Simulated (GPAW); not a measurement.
**Energy-loss spectra of LiCl at finite momentum**

What would EELS show for LiCl at finite q? The cell comes from an older database entry, whose edges can differ from later determinations, mostly by under a per cent.

Method: DFT, PBE, plane-wave PAW (GPAW data sets), scalar-relativistic, RPA, finite momentum transfer, in GPAW 26.7.0.

This is a report of a sequence of runs, with most program output left out.

The database entry behind the starting cell differs from later determinations by our own check (0.1 to 0.3 % short, probably kX units), so it need not match the best structure at ambient conditions.

**1. The starting structure**

It takes space group Fm-3m (No. 225, cubic). Conventional cell: a = 5.130 Å, b = 5.130 Å, c = 5.130 Å, α = 90.00°, β = 90.00°, γ = 90.00°. Nearest to Cl lie 6 Li at 2.56 Å. Nearest to Li lie 6 Cl at 2.56 Å. Farther neighbours and most contacts between anions are not listed.

Coordinates:

```cif
data_structure
_symmetry_space_group_name_H-M 'P 1'
_symmetry_Int_Tables_number 1
_cell_length_a 3.6271
_cell_length_b 3.6271
_cell_length_c 3.6271
_cell_angle_alpha 60.000
_cell_angle_beta 60.000
_cell_angle_gamma 60.000
_cell_volume 33.74
loop_
_atom_site_label
_atom_site_type_symbol
_atom_site_fract_x
_atom_site_fract_y
_atom_site_fract_z
_atom_site_occupancy
Cl1 Cl 0.50000 0.50000 0.50000 1
Li2 Li 0.00000 0.00000 0.00000 1
```

**2. Ground state**

First the ground state: is it a metal or has it a gap?

This step: DFT, PBE, plane-wave PAW (GPAW data sets), scalar-relativistic, ground state (GPAW 26.7.0).

File gs.py:

```python
from ase import Atoms
from ase.dft.bandgap import bandgap
from gpaw import GPAW, PW, FermiDirac

atoms = Atoms(['Cl', 'Li'],
              cell=[[0.000000000000, 2.564770000000, 2.564770000000],
                    [2.564770000000, 0.000000000000, 2.564770000000],
                    [2.564770000000, 2.564770000000, 0.000000000000]],
              scaled_positions=[[0.500000000000, 0.500000000000, 0.500000000000],
                                [0.000000000000, 0.000000000000, 0.000000000000]],
              pbc=[True, True, True])
atoms.calc = GPAW(mode=PW(500), xc='PBE', kpts={'size': (8, 8, 8), 'gamma': True},
                  occupations=FermiDirac(0.05), maxiter=150, txt='gs.txt')
print('energy (eV)', atoms.get_potential_energy())
print('Fermi level (eV)', atoms.calc.get_fermi_level())
print('valence electrons', atoms.calc.get_number_of_electrons())
print('gap (eV)', bandgap(atoms.calc, output=None)[0])
print('direct gap (eV)', bandgap(atoms.calc, direct=True, output=None)[0])
atoms.calc.write('gs.gpw')
```

The run is started by

```console
$ OMP_NUM_THREADS=1 python gs.py
```

Wall time 3.4 s (1 thread of Arm Neoverse V2, shared host); peak memory 0.13 GiB.

This step gave:

```
energy                 : -7.339 eV
Fermi energy           : 3.610 eV
gap on the k-mesh      : 6.324 eV
direct gap on the mesh : 6.324 eV
electrons              : 8
```

There is a gap, 6.32 eV on this mesh (points off the mesh can give less).

**3. Bands for the response**

The response needs many more empty bands than the density does.

This step: DFT, PBE, plane-wave PAW (GPAW data sets), scalar-relativistic, bands at fixed density (GPAW 26.7.0).

File nscf.py:

```python
from ase.dft.bandgap import bandgap
from gpaw import GPAW, FermiDirac

calc = GPAW('gs.gpw').fixed_density(kpts={'size': (12, 12, 12), 'gamma': True}, nbands=29, convergence={'bands': 23},
                                    occupations=FermiDirac(0.001), txt='nscf.txt')
print('gap (eV)', bandgap(calc, output=None)[0])
print('direct gap (eV)', bandgap(calc, direct=True, output=None)[0])
print('top band over the Fermi level (eV)', min(calc.get_eigenvalues(kpt=k)[22] for k in range(len(calc.get_ibz_k_points()))) - calc.get_fermi_level())
calc.write('full.gpw', mode='all')
```

The run is started by

```console
$ OMP_NUM_THREADS=1 python nscf.py
```

Elapsed: 20 s, on 1 thread; peak memory 0.17 GiB.

Numbers from this step:

| Item | Value |
| --- | --- |
| gap on the k-mesh | 6.319 eV |

**4. Loss at finite momentum**

At finite momentum transfer the loss function −Im 1/ε shows plasmons and single-particle transitions.

This step: DFT, PBE, plane-wave PAW (GPAW data sets), scalar-relativistic, RPA, finite momentum transfer (GPAW 26.7.0).

File eels.py:

```python
import numpy as np
from gpaw.response.df import DielectricFunction

df = DielectricFunction('full.gpw', frequencies={'type': 'nonlinear', 'domega0': 0.03, 'omega2': 8},
                        ecut=60,
                        eta=0.15,
                        nbands=23,
                        txt='df.txt')
for i, q_c in enumerate([[0.0833333333, 0.0000000000, 0.0000000000], [0.2500000000, 0.0000000000, 0.0000000000], [0.5000000000, 0.0000000000, 0.0000000000]]):
    df.get_eels_spectrum(xc='RPA', q_c=np.array(q_c), filename=f'eels_{i}.csv')
```

The run is started by

```console
$ OMP_NUM_THREADS=1 python eels.py
```

The job ended after 13 s (1 thread; peak memory 0.2 GiB).

Read-outs, printed or worked out from the files:

| Property | Result |
| --- | --- |
| centre of weight of the strongest loss peak in the window | 22.50 eV |

The loss function −Im 1/ε(q,E) has structure finer than the step of the table below, so its rows give means over 1 eV, whole bins alone (the curve runs from 0 to 29.9 eV). Peaks (eV: height): q = 0.18 Å⁻¹ 16.0: 1.51, 22.7: 2.01; q = 0.53 Å⁻¹ 16.5: 1.18, 22.4: 1.60; q = 1.06 Å⁻¹ 15.6: 0.675, 21.9: 1.06, 27.1: 1.01.

The momentum lies along (-0.58, 0.58, 0.58). Table of loss function −Im 1/ε(q,E) by energy loss; means over each step:

```csv
energy loss (eV),q = 0.18 Å⁻¹,q = 0.53 Å⁻¹,q = 1.06 Å⁻¹
1,7.0e-4,5.9e-4,3.9e-4
2,0.00145,0.00122,8.0e-4
3,0.00234,0.00194,0.00125
4,0.00349,0.00283,0.00178
5,0.00527,0.00408,0.00246
6,0.0101,0.00621,0.00342
7,0.0461,0.0152,0.00547
8,0.131,0.0727,0.0144
9,0.193,0.153,0.0417
10,0.234,0.164,0.0876
11,0.288,0.238,0.145
12,0.312,0.302,0.194
13,0.344,0.341,0.337
14,0.519,0.582,0.572
15,1.04,0.971,0.611
16,1.34,1.13,0.616
17,1.22,0.998,0.496
18,1.18,0.896,0.364
19,0.975,0.645,0.355
20,0.751,0.693,0.484
21,0.879,0.968,0.782
22,1.52,1.42,1.02
23,1.60,1.40,0.911
24,0.937,1.10,0.931
25,0.695,0.792,0.912
26,0.654,0.761,0.852
27,0.712,0.784,0.944
28,0.596,0.692,0.875
29,0.542,0.594,0.737
```

**5. Summary of results**

* centre of weight of the strongest loss peak in the window (loss at finite momentum, q = 0.18 per Å): 22.5 eV

At q = 0.18 Å⁻¹ the loss function has distinct maxima near 16.0 eV, 18.0 eV, 22.7 eV and 26.7 eV. Heights and fine structure depend on the k-mesh and the broadening typed. The window ends at 30 eV, and stronger loss can lie above it. Excitons are missing, and the PBE gap sets the onset of loss too low as a rule.

[Machine, clock and banner lines and Python warnings are left out of the logs.]

[Logs are printed without paths, hosts, clocks, repeated set-up lines and the standing remarks that a program may print on its own settings, such as how far it seeks lower states.]

[Hosts, paths, dates, database ids (printed as entryN), source tags and the programs' standing remarks are cut or masked in the printed files.]
